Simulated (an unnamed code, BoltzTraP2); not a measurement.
## Band extrema and thermoelectric coefficients of Ga2AsP

Wanted: the gap, valleys, effective masses and constant-relaxation-time transport of Ga2AsP.

Main program and level: unnamed code; DFT PBEsol, scalar-relativistic, plane waves, PAW.

## Step 1: Starting point

It takes space group R3m (No. 160, trigonal). The conventional cell has a = 3.930 Å, b = 3.930 Å, c = 19.252 Å, α = 90.00°, β = 90.00°, γ = 120.00°. Nearest to Ga lie 3 P at 2.39 Å and 1 As at 2.45 Å. Nearest to Ga lie 1 P at 2.36 Å and 3 As at 2.42 Å. Nearest to P lie 4 Ga at 2.36 to 2.39 Å. As has 4 Ga at 2.42 to 2.45 Å nearest. Farther neighbours are not listed.

## Step 2: A first look on a coarse mesh

A cheap first run: it tells metal from semiconductor and sets the mesh and the occupations of what follows.

The input, input.yaml:

```yaml
crystal:
  lattice:
    - [1.965109, 1.134556, 6.417265]
    - [-1.965109, 1.134556, 6.417265]
    - [0.0, -2.269113, 6.417265]
  atoms:
    - { symbol: Ga, position: [0.002444, 0.002444, 0.002444] }
    - { symbol: Ga, position: [0.497509, 0.497509, 0.497509] }
    - { symbol: P, position: [0.37498, 0.37498, 0.37498] }
    - { symbol: As, position: [0.875067, 0.875067, 0.875067] }
kpoints:
  mp_grid: { grid: [6, 6, 6] }
hamiltonian:
  xc: pbesol
scf:
  occupations: { method: gaussian, width: 0.1 }
output:
  forces: true
  stress: true
  eigenvalues: true
```

Run with:

```
dft run input.yaml --threads 2 --pin off --max-ram 5120MiB --backend cpu --events-out ev --progress --plain --runs-dir out
```

Numbers of over 12 decimals in the logs are rounded to 6 here.

Output:

```text
basis.fft_grid_basis auto: the FFT boxes are laid along the combinations [[1, 0, -1], [0, 1, -1], [0, 0, 1]] of the cell's own vectors, 3.930, 3.930 and 6.807 Å long. The dense box has 27×27×48 points. Along the cell's own vectors, as sized, it would have 48×48×48, 3.16 times as many. Of the 6 symmetry operations that the crystal satisfies within crystal.symmetry.tolerance (time reversal apart; of a slab, those that  [...]
Engine: dft, x86_64-unknown-linux-gnu
Pseudopotentials: kind: paw
Pseudopotential: Ga, paw, valence charge 13, recommended cutoff 420 eV (normal), Ga.paw
Pseudopotential: P, paw, valence charge 5, recommended cutoff 420 eV (normal), P.paw
Pseudopotential: As, paw, valence charge 15, recommended cutoff 420 eV (normal), As.paw
Functional definition: PBEsol
  exchange = pbesol_x
  correlation = pbesol_c
Crystal: 4 atoms, lattice volume = 85.845 Å³
Basis set: ecut = 420 eV, 1701 PW (Γ), FFT grids on a1−a3, a2−a3, a3, exchange–correlation on 54×54×96 points (8 copies of the dense FFT grid, shifted against one another)
Bands: 28, of which v1, the nominal top of the filled ones, is band 23 counted from 1 (22 counted from 0)
Symmetry: 6 space group operations
Space group: R3m (ITA 160), of the structure as read, at distance tolerance 4.4e-5 Å
k-points: 32 of 216 (time reversal used)
Non-local potential: Ga, projectors of the file, l = 0: 2, l = 1: 2, l = 2: 3, l = 3: 1
Non-local potential: P, projectors of the file, l = 0: 2, l = 1: 2, l = 2: 2
Non-local potential: As, projectors of the file, l = 0: 2, l = 1: 2, l = 2: 3, l = 3: 1
PAW form: soft (Blöchl's): semilocal exchange-correlation on the pseudo side does not see the compensation charge
PAW frozen core: Ga, regenerated for the run's functional, and the local potential with it (the file was generated under x = pbe(κ = 0.804, μ = 0.219515), c = pbe(β = 0.066725))
PAW frozen core: P, regenerated for the run's functional, and the local potential with it (the file was generated under x = pbe(κ = 0.804, μ = 0.219515), c = pbe(β = 0.066725))
PAW frozen core: As, regenerated for the run's functional, and the local potential with it (the file was generated under x = pbe(κ = 0.804, μ = 0.219515), c = pbe(β = 0.066725))
PAW one-centre angular grid: Ga, 590 points (default); XC on 64 Gauss nodes
PAW one-centre angular grid: P, 110 points (default); XC on 64 Gauss nodes
PAW one-centre angular grid: As, 590 points (default); XC on 64 Gauss nodes
Initial density: superposition of atomic densities (neutral atoms: chi_scale 0, normalization atom), corrected by the library's trained network
Initial wavefunctions: pseudopotential atomic-orbital guess
Functional: x = pbesol(κ = 0.804, μ = 0.123457), c = pbesol(β = 0.046)
SCF iter   1: F=—  HF=-13040.865090 eV  |F-HF|=—  |Δ(HF+E_count)|=         —  Δρ=3.87e-3  dr2=2.28e-2  ethr=1.77e-3  ⟨swp⟩=6.3  Hψ=3907  notcnv=0
preconditioner: auto → Resta (q_TF=auto, 2.459 Å⁻¹)  ε∞=3.9  [insulator: Δε(μ)=0.938 eV  Ē_g=14.179 eV  σ=0.100 eV  W_gap=1.00  n_scr=22 (ndim 8)  ℏωp=24.0 eV  f_vac=0.043  D(μ)=0.00/eV (n_scr^D=0)  ε∞_Penn≈3.9]
SCF iter   2: F=—  HF=-13040.856885 eV  |F-HF|=—  |Δ(HF+E_count)|=   8.21e-3  Δρ=1.90e-3  dr2=4.59e-3  ethr=4.95e-5  ⟨swp⟩=2.1  Hψ=1347  notcnv=0
SCF iter   3: F=—  HF=-13040.856253 eV  |F-HF|=—  |Δ(HF+E_count)|=   6.33e-4  Δρ=7.06e-4  dr2=4.80e-4  ethr=9.99e-6  ⟨swp⟩=2.0  Hψ=1444  notcnv=0
SCF iter   4: F=—  HF=-13040.856140 eV  |F-HF|=—  |Δ(HF+E_count)|=   1.13e-4  Δρ=3.13e-4  dr2=1.47e-4  ethr=1.04e-6  ⟨swp⟩=2.0  Hψ=1444  notcnv=0
SCF iter   5: F=—  HF=-13040.856167 eV  |F-HF|=—  |Δ(HF+E_count)|=   2.66e-5  Δρ=1.04e-4  dr2=1.40e-5  ethr=3.19e-7  ⟨swp⟩=2.0  Hψ=1443  notcnv=0
SCF iter   6: F=—  HF=-13040.856179 eV  |F-HF|=—  |Δ(HF+E_count)|=   1.26e-5  Δρ=2.29e-5  dr2=4.48e-7  ethr=3.05e-8  ⟨swp⟩=2.3  Hψ=1449  notcnv=0
SCF iter   7: F=-13040.856180 eV  HF=-13040.856180 eV  |F-HF|=5.98e-8  |Δ(HF+E_count)|=   7.67e-7  Δρ=6.47e-6  dr2=3.91e-8  ethr=2.17e-10  ⟨swp⟩=9.9  Hψ=4861  notcnv=0
SCF 1 converged in 7 iterations: F = -13040.856180 eV  dr2 = 3.91e-8
  greatest PAW one-centre occupation: 0.999 electrons in one spin orbital (limit 2), on the As atom at site 3 (counted from 0), in its partial waves of l = 2
SCF converged after 7 iterations
Free energy (F): -13040.856180 eV
Harris-Foulkes:  -13040.856180 eV  (|F-HF|=5.98e-8)
Internal energy: -13040.856180 eV  (E = F + TS)
E sigma→0 (E₀):  -13040.856180 eV
Fermi energy:    8.074545 eV
--- Per-component energies (eV) ---
  E_band       = -379.661042
  E_kinetic    = 405.295580
  E_local      = -6391.708683  (includes V_loc(G=0)·N_el)
  E_nonlocal   = 217.816442
  E_hartree    = 3122.513671
  E_xc         = -276.749811
  E_vxc        = -256.245231  (∫ρ·V_xc dr)
  E_paw        = -6246.588652  (= ΣΔE_a)
  E_vpaw       = -599.833865  (= ΣTr[D̂ρ^β])
  E_aug_tail   = -0.000233  (compensation charges beyond the density's cutoff)
  E_ewald      = -3874.172975
  E_core_change = 2.738480  (= ΣΔE_core)
  E_smearing   = -0.000000  (= −TS)
  E_closure    = 0.000000  (closes the sum)
  Σ components = -13040.856180   (vs F -13040.856180, Δ=0.00e0)
--- Forces (eV/Å), atoms counted from 1 ---
  atom   1  Ga     0.00000000    -0.00000000     0.01026082
  atom   2  Ga     0.00000000     0.00000000    -0.00867036
  atom   3  P     -0.00000000     0.00000000    -0.02371192
  atom   4  As     0.00000000    -0.00000000     0.02212083
  max |Σ_I F_I| component: 6.31e-7 eV/Å
--- Stress (GPa, compression-positive) ---
       -0.380411       0.000000       0.000000
        0.000000      -0.380411       0.000000
        0.000000       0.000000      -0.462777
  P = ⅓ Tr σ = -0.4079 GPa (-4.079 kbar)
--- Band table (eV; the first three rows and the last of 32) ---
  k-point 0: bands = [... 19 lower, 6.3102, 7.5055, 7.6084, 7.6084, 8.5333, 8.7843, 11.2257, 11.2257, ... 1 higher]
  k-point 1: bands = [... 19 lower, 5.3589, 5.9659, 6.9549, 6.9567, 9.8424, 10.1552, 10.9684, 11.9469, ... 1 higher]
  k-point 2: bands = [... 19 lower, 3.5008, 5.4509, 5.6671, 6.0645, 9.6885, 10.2119, 11.4611, 13.0990, ... 1 higher]
  k-point 31: bands = [... 19 lower, 6.5522, 6.5522, 7.1481, 7.1481, 9.0057, 9.4629, 11.8918, 11.8918, ... 1 higher]
```

Run time: 3.7 s. Hardware: 2 threads of Intel Xeon Platinum 8488C (Sapphire Rapids), shared host; peak memory 0.42 GiB; 6.1 s of CPU time.

This step gave:

```yaml
free_energy: -13040.8562 eV
pressure: -0.4079 GPa
energy_per_atom: -3260.2140 eV
volume_per_atom: 21.46 Å³
vbm_k: 0, 0, 0
cbm_k: 0, 0, 0
gap_on_the_ground_state_mesh: 0.9249 eV
direct_gap_on_the_ground_state_mesh: 0.9249 eV
```

The cell starts near rest (-0.4 GPa), and the mesh shows a gap of 0.92 eV.

## Step 3: Relaxing the structure

Band edges move by tens of meV for each per cent of volume, so cell and ions are relaxed before anything is read from the bands.

input.yaml, the sections that differ from step 2:

```yaml
kpoints:
  mp_grid: { grid: [9, 9, 9] }
scf:
  occupations: { method: gaussian, width: 0.02 }
output:
  forces: true
  stress: true
  eigenvalues: true
  write_density: true
  write_potential: true
  elf: true
  volumetric_format: npy
relax:
  adjacent_minimum: "off"
  f_tol: 0.005
  max_steps: 80
  cell: { stress_tol: 0.05 }
# crystal, hamiltonian: as in step 2
```

Output:

```text
[...]
Crystal: 4 atoms, lattice volume = 85.845 Å³
Basis set: ecut = 420 eV, 1701 PW (Γ), FFT grids on a1−a2, a2, −a2+a3, exchange–correlation on 54×96×54 points (8 copies of the dense FFT grid, shifted against one another)
Bands: 28, of which v1, the nominal top of the filled ones, is band 23 counted from 1 (22 counted from 0)
Symmetry: 6 space group operations
[...]
k-points: 85 of 729 (time reversal used)
[...]
SCF iter   1: F=—  HF=-13040.886039 eV  |F-HF|=—  |Δ(HF+E_count)|=         —  Δρ=4.07e-3  dr2=2.49e-2  ethr=1.77e-3  ⟨swp⟩=6.9  Hψ=10671  notcnv=0
[...]
SCF iter   8: F=-13040.876464 eV  HF=-13040.876464 eV  |F-HF|=6.43e-9  |Δ(HF+E_count)|=   6.69e-9  Δρ=2.33e-6  dr2=2.83e-9  ethr=1.10e-10  ⟨swp⟩=8.1  Hψ=16408  notcnv=0
SCF 1 converged in 8 iterations: F = -13040.876464 eV  dr2 = 2.83e-9
[...]
relax step   1: F+E_penalty+E_count = -13040.87646361 eV  Δ(F+E_penalty+E_count) = +0.000e0 eV  max|allowed force component| = 2.374e-2 eV/Å  Δτ_max = 0.0000 Å  P = -0.407 GPa  Ω = 85.845 Å³  (8 SCF iters, dr2 threshold 1.00e-7 eV, accepted)
Crystal: 4 atoms, lattice volume = 85.482 Å³
[...]
iter 1 solved again at ethr=1.25e-7 eV; its pass at ethr=3.10e-3 eV (dr2=5.76e-5 eV) is discarded
[...]
SCF iter   4: F=-13040.877181 eV  HF=-13040.877181 eV  |F-HF|=1.06e-7  |Δ(HF+E_count)|=   4.88e-8  Δρ=1.54e-5  dr2=2.12e-7  ethr=8.70e-10  ⟨swp⟩=11.2  Hψ=22320  notcnv=0
SCF 2 converged in 4 iterations: F = -13040.877181 eV  dr2 = 2.12e-7
relax step   2: F+E_penalty+E_count = -13040.87718062 eV  Δ(F+E_penalty+E_count) = -7.170e-4 eV  max|allowed force component| = 7.054e-3 eV/Å  Δτ_max = 0.0028 Å  P = -0.093 GPa  Ω = 85.482 Å³  energy of the carried Pulay correction = +7.827e-5 eV  (4 SCF iters, dr2 threshold 4.00e-7 eV, accepted)
Crystal: 4 atoms, lattice volume = 85.373 Å³
[...]
SCF iter   5: F=-13040.877237 eV  HF=-13040.877237 eV  |F-HF|=3.59e-9  |Δ(HF+E_count)|=   1.26e-9  Δρ=2.12e-6  dr2=2.88e-9  ethr=5.11e-11  ⟨swp⟩=9.0  Hψ=15402  notcnv=0
SCF 3 converged in 5 iterations: F = -13040.877237 eV  dr2 = 2.88e-9
relax step   3: F+E_penalty+E_count = -13040.87723733 eV  Δ(F+E_penalty+E_count) = -5.672e-5 eV  max|allowed force component| = 1.329e-3 eV/Å  Δτ_max = 0.0005 Å  P = +0.004 GPa  Ω = 85.373 Å³  energy of the carried Pulay correction = +1.017e-4 eV  (5 SCF iters, dr2 threshold 2.35e-8 eV, accepted)
[...]
SCF iter   1: F=—  HF=-13040.877128 eV  |F-HF|=—  |Δ(HF+E_count)|=         —  Δρ=7.62e-6  dr2=1.61e-8  ethr=5.15e-7  ⟨swp⟩=3.1  Hψ=16088  notcnv=0
eigensolver tolerance schedule: the retry pair's looser diagonalisation over-reported the residual by 14670.99 of it (diagonalisation noise at an unbounded share of the residual, at the tolerance the schedule requests for it); recorded, not acted on — ethr = c·dr2/N_el stays at c = 1.0e-1
SCF iter   2: F=—  HF=-13040.877128 eV  |F-HF|=—  |Δ(HF+E_count)|=   3.99e-7  Δρ=4.35e-6  dr2=6.55e-9  ethr=3.51e-11  ⟨swp⟩=3.9  Hψ=6165  notcnv=0
[...]
SCF iter   5: F=-13040.877128 eV  HF=-13040.877128 eV  |F-HF|=2.73e-11  |Δ(HF+E_count)|=  5.82e-11  Δρ=1.56e-7  dr2=2.49e-11  ethr=1.00e-12  ⟨swp⟩=6.9  Hψ=12332  notcnv=0
SCF 4 converged in 5 iterations: F = -13040.877128 eV  dr2 = 2.49e-11
relax step   4: F+E_penalty+E_count = -13040.87712832 eV  Δ(F+E_penalty+E_count) = +1.090e-4 eV  max|allowed force component| = 1.323e-3 eV/Å  Δτ_max = 0.0000 Å  P = +0.004 GPa  Ω = 85.373 Å³  stress off target by 1.03e-2 GPa  SCF on the basis re-selected at this cell (its energy is not comparable with the rows above)  (5 SCF iters)
basis re-selected at this cell: Δ(F+E_penalty+E_count) = +1.090e-4 eV, ΔP = -0.000 GPa vs the last step (what re-selecting the basis moved, of the pressure what is left beyond the Pulay correction that the steps carried, after the strain that the cell walked since its last selection, with what the two solves' SCF thresholds leave and, on support functions, any second-order correction that the steps lacked; it is no m [...]
SCF converged after 5 iterations
Free energy (F): -13040.877128 eV
[...]
Internal energy: -13040.877128 eV  (E = F + TS)
E sigma→0 (E₀):  -13040.877128 eV
Fermi energy:    8.160739 eV
[...]
--- Forces (eV/Å), atoms counted from 1 ---
  atom   1  Ga     0.00000000     0.00000000    -0.00012219
  atom   2  Ga     0.00000000     0.00000000    -0.00021971
  atom   3  P     -0.00000000     0.00000000    -0.00098154
  atom   4  As     0.00000000    -0.00000000     0.00132350
  max |Σ_I F_I| component: 6.21e-8 eV/Å
--- Stress (GPa, compression-positive) ---
        0.000825       0.000000       0.000000
        0.000000       0.000825      -0.000000
        0.000000      -0.000000       0.010267
  P = ⅓ Tr σ = 0.0040 GPa (0.040 kbar)
--- Band table (eV; the first three rows and the last of 85) ---
  k-point 0: bands = [... 19 lower, 6.3690, 7.5709, 7.6826, 7.6826, 8.6386, 8.8828, 11.2953, 11.2953, ... 1 higher]
  k-point 1: bands = [... 19 lower, 6.1962, 6.3137, 7.3160, 7.3439, 9.5488, 9.8400, 11.1239, 11.7657, ... 1 higher]
  k-point 2: bands = [... 19 lower, 4.5859, 5.8301, 6.6376, 6.6956, 9.9881, 10.4046, 11.0919, 12.5529, ... 1 higher]
  k-point 84: bands = [... 19 lower, 5.6923, 6.2948, 6.4810, 7.1412, 9.8314, 10.4335, 11.3887, 12.1275, ... 1 higher]
--- Relaxed structure (3 steps of the walk, 3 accepted, 1 SCFs on fresh bases) ---
  F+E_penalty+E_count = -13040.87712832 eV   max|allowed force component| = 1.323e-3 eV/Å   (the final SCF, on the basis selected at the relaxed cell)
  cell:  # Å, volume = 85.3729 Å³
    - [1.961109, 1.132247, 6.408054]
    - [-1.961109, 1.132247, 6.408054]
    - [0, -2.264494, 6.408054]
  atoms:
    - { symbol: Ga, position: [0.00249829, 0.00249829, 0.00249829] }
    - { symbol: Ga, position: [0.497428, 0.497428, 0.497428] }
    - { symbol: P, position: [0.374886, 0.374886, 0.374886] }
    - { symbol: As, position: [0.875188, 0.875188, 0.875188] }
```

It took 29 s on 2 threads; peak memory 0.55 GiB.

Step by step:

```
step  energy less that of the first step (eV)  largest force component (eV/Å)  pressure (GPa)  volume (Å³)
   1                                   0.0000                          0.0237           -0.41        85.84
   2                                  -0.0007                          0.0071           -0.09        85.48
   3                                  -0.0008                          0.0013            0.00        85.37
  4*                                  -0.0007                          0.0013            0.00        85.37
```

Relaxation steps marked * repeat the geometry before them on a plane-wave basis chosen anew for their cell, so energy and pressure can jump there.

The run keeps the 6 symmetry operations that it works with, so distortions that break them were not tested.

```
conventional cell, symmetrised  before   after  change
                         a (Å)   3.930   3.922  -0.2 %
                         b (Å)   3.930   3.922  -0.2 %
                         c (Å)  19.252  19.224  -0.1 %
              volume (Å³/atom)   21.46   21.34  -0.5 %
```

The relaxed structure:

```cif
data_structure
_symmetry_space_group_name_H-M 'P 1'
_symmetry_Int_Tables_number 1
_cell_length_a 6.7964
_cell_length_b 6.7964
_cell_length_c 6.7964
_cell_angle_alpha 33.542
_cell_angle_beta 33.542
_cell_angle_gamma 33.542
_cell_volume 85.37
loop_
_atom_site_label
_atom_site_type_symbol
_atom_site_fract_x
_atom_site_fract_y
_atom_site_fract_z
_atom_site_occupancy
Ga1 Ga 0.00250 0.00250 0.00250 1
Ga2 Ga 0.49743 0.49743 0.49743 1
P3 P 0.37489 0.37489 0.37489 1
As4 As 0.87519 0.87519 0.87519 1
```

This step gave:

* free energy: -13040.8771 eV
* pressure: 0.003972 GPa
* energy per atom: -3260.2193 eV
* volume per atom: 21.34 Å³
* gap on the ground-state mesh: 0.9560 eV
* direct gap on the ground-state mesh: 0.9560 eV

Valence density in the ac plane of the conventional cell at fractional y = 0.000, with atoms of Ga and P and As within 0.2 Å of it. It is the smooth field of the valence electrons, not physical close to the nuclei.

Values in e/Å³, 24 rows by 14 columns, each cell a mean:
```
14  6  1  0  0  0  0  0  0  0  0  1  2  9
 0  0  0  0  0  0  0  0  0  0  0  0  0  0
 0  0  0  0  0  0  0  0  0  0  0  0  0  0
 0  0  0  0  0  0  0  0  0  0  0  0  0  0
 0  0  0  0  0  0  0  0  0  0  0  0  0  0
 0  0  0  0  0  0  0  0  0  0  0  0  0  0
 0  0  0  0  0  0  0  0  0  0  0  0  0  0
 0  0  0  0  0  0  0  0  0  0  0  0  0  0
 0  1  1  1  0  0  0  0  0  0  0  1  1  0
 1  1  1  0  0  0  0  0  0  0  0  0  1  1
 1  1  0  0  0  0  0  0  0  0  0  0  0  1
23  9  2  0  0  0  0  0  0  0  0  1  3 15
 9  4  1  0  0  0  0  0  0  0  0  0  2  6
 0  0  0  0  0  0  0  0  0  0  0  0  0  0
 0  0  0  0  0  0  0  0  0  0  0  0  0  0
 0  0  0  0  0  0  0  0  0  0  0  0  0  0
 0  0  0  0  0  0  0  0  0  0  0  0  0  0
 0  0  0  0  0  0  0  0  0  0  0  0  0  0
 0  0  0  0  0  0  0  0  0  0  0  0  0  0
 0  0  0  0  0  0  0  0  0  0  0  0  0  0
16  8  2  1  0  0  0  0  0  0  0  1  4 12
10  5  1  0  0  0  0  0  0  0  0  1  3  8
 1  0  0  0  0  0  0  0  0  0  0  0  0  1
18  7  1  0  0  0  0  0  0  0  0  1  3 12
```
Columns run along a (3.9 Å), rows up along c (19.2 Å), edges of the conventional cell, whose origin can differ from the input's. Atoms in or near the plane, at fractional coordinates: Ga at (0.00, 0.00), Ga at (0.00, 0.50), P at (0.00, 0.63), As at (0.00, 0.12).

ELF in the ac plane of the conventional cell at fractional y = 0.000, with atoms of Ga and P and As within 0.2 Å of it. It is the smooth field of the valence electrons, not physical close to the nuclei.

Ten even steps from '_' (0.02) to '@' (0.82), each cell a mean:
```
....::==**##########++--::..
::::::--++++******++==--::::
________..::------::..______
______::--==========--..____
____..==**##%%%%%%##++::..__
______::==**######++--..____
______....::------::..______
******++==--::::::--++******
::==%%@@%%++----==##@@@@##--
++**%%%%**==::..::++##%%##++
******++--..______..--++****
....::----====--====--::..__
....::==**##########++--::..
::::::--++++******++==--::::
________..::------::..______
______..--==========::..____
____..--**%%%%%%%%##++::____
______::==**##%%##++--..____
______....::------::..______
++****++==--::::--==++******
--==**%%##++----==**%%##++--
==++####**==::..::++####**++
******++--..______::==++****
....::----------------::....
```
Columns run along a (3.9 Å), rows up along c (19.2 Å), edges of the conventional cell, whose origin can differ from the input's. Atoms in or near the plane, at fractional coordinates: Ga at (0.00, 0.00), Ga at (0.00, 0.50), P at (0.00, 0.63), As at (0.00, 0.12).

Electrostatic potential energy in the ac plane of the conventional cell at fractional y = 0.000, with atoms of Ga and P and As within 0.2 Å of it. With pseudopotentials it is smooth inside the atoms' cores, unlike the true potential.

Values in eV, 24 rows by 14 columns, each cell a mean:
```
-15 -14 -10   0   6   7   7   7   7   7   5  -5 -12 -14
  5   6   8   9   9   9   8   8   8   9   9   9   7   5
 11  11  11  11  11  10  10  10  10  10  11  11  11  11
 11  11  11  10   9   7   6   6   7   8   9  10  11  11
 12  11  11  10   8   6   4   4   5   7   9  10  11  11
 12  12  11  11  10   8   7   7   8   9  10  11  11  12
 11  11  11  11  11  10  10  10  10  10  11  11  11  11
  2   4   7   9   9   8   7   6   7   8   9   8   6   3
-16 -16 -13  -1   6   7   7   7   7   7   5  -6 -14 -16
-15 -13  -9   2   8  10  10  10  10   9   6  -3 -11 -14
 -3   0   4   8  10  11  11  11  11  10   9   6   2  -2
-15 -15 -13  -2   6   9  10  10  10   8   4  -7 -14 -15
-13 -12  -8   1   6   7   7   6   7   7   5  -3 -10 -13
  7   8   9  10   9   8   7   7   8   9  10   9   8   7
 11  11  11  11  11  10  10  10  10  10  11  11  11  11
 11  11  11  10   9   8   6   6   7   8  10  10  11  11
 11  11  11  10   8   6   4   4   5   7   9  10  11  11
 12  12  11  11  10   9   8   7   8   9  10  11  11  12
 11  11  11  11  11  10  10   9  10  10  11  11  11  11
  1   3   6   8   8   8   6   6   7   8   9   8   5   2
  7   3  -6  -3   6   8   8   7   8   7   3  -7  -3   6
  3  -1  -6   0   7  10  11  11  10   9   5  -4  -4   1
 -1   1   5   8  10  11  11  11  11  11   9   7   3   0
-15 -15 -11  -1   7   9  10  10  10   9   4  -6 -13 -15
```
Columns run along a (3.9 Å; values clipped at the 3rd and 97th percentile), rows up along c (19.2 Å), edges of the conventional cell, whose origin can differ from the input's. Atoms in or near the plane, at fractional coordinates: Ga at (0.00, 0.00), Ga at (0.00, 0.50), P at (0.00, 0.63), As at (0.00, 0.12).

(Part 1 of 4 ends here.)

[Launcher and loader lines and one remark on files are left out of these logs.]

[Logs are printed without paths, hosts, clocks, repeated set-up lines and the standing remarks that a program may print on its own settings, such as how far it seeks lower states.]

[Hosts, paths, dates, database ids (printed as entryN), source tags and the programs' standing remarks are cut or masked in the printed files.]
